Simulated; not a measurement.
All by the program, LDA, independent particles, without spin-orbit coupling, without spin polarisation; meshes and broadenings differ.

Question: Order these by Drude plasma energy along the first axis, lowest first.
A. GeSb2Te4 (R-3m), 30.5 Å³ an atom
B. W (Im-3m), 15.8 Å³ an atom
C. NbAs (I4_1md), 17.4 Å³ an atom
D. Y (P6_3/mmc), 33.0 Å³ an atom

Answer: C (1.70 eV), A (2.45 eV), D (3.29 eV), B (7.89 eV).

For reference: Y, a metal, with a Drude term, main peak of the conductivity above 1 eV at 1.70 eV; GeSb2Te4, a metal, with a Drude term, main peak of the conductivity above 1 eV at 6.71 eV; NbAs, a metal, with a Drude term, main peak of the conductivity above 1 eV at 5.65 eV; W, a metal, with a Drude term, main peak of the conductivity above 1 eV at 5.12 eV.

Measured cost of this study's runs, whether or not they are used above (cutoff 420 eV), on shared hosts:

| run | level | formula | atoms | k-mesh | dense mesh | hardware | wall time |
| --- | --- | --- | --- | --- | --- | --- | --- |
| SCF and bands | PBE | Y | 2 | 7×7×4 | – | 4 threads of Intel Xeon Platinum 8488C (Sapphire Rapids) | 0.67 s |
| SCF and optical response | LDA | Y | 2 | 9×9×5 | 12×12×6 | 4 threads of Intel Xeon Platinum 8488C (Sapphire Rapids) | 25 s |
| SCF and bands | PBE | GeSb2Te4 | 7 | 6×6×6 | – | 4 threads of Arm Neoverse V1 | 19 s |
| SCF and optical response | LDA | GeSb2Te4 | 7 | 6×6×6 | 6×6×6 | 4 threads of Arm Neoverse V1 | 18 min |
| SCF and bands | PBE | NbAs | 4 | 9×9×9 | – | 4 threads of Intel Xeon 6975P-C (Granite Rapids) | 3.3 s |
| SCF and optical response | LDA | NbAs | 4 | 12×12×12 | 14×14×14 | 4 threads of Intel Xeon 6975P-C (Granite Rapids) | 8.1 min |
| SCF and bands | PBE | W | 1 | 10×10×10 | – | 4 threads of AMD EPYC 9R45 (Zen 5) | 0.93 s |
| SCF and optical response | LDA | W | 1 | 13×13×13 | 16×16×16 | 4 threads of AMD EPYC 9R45 (Zen 5) | 4.1 s |
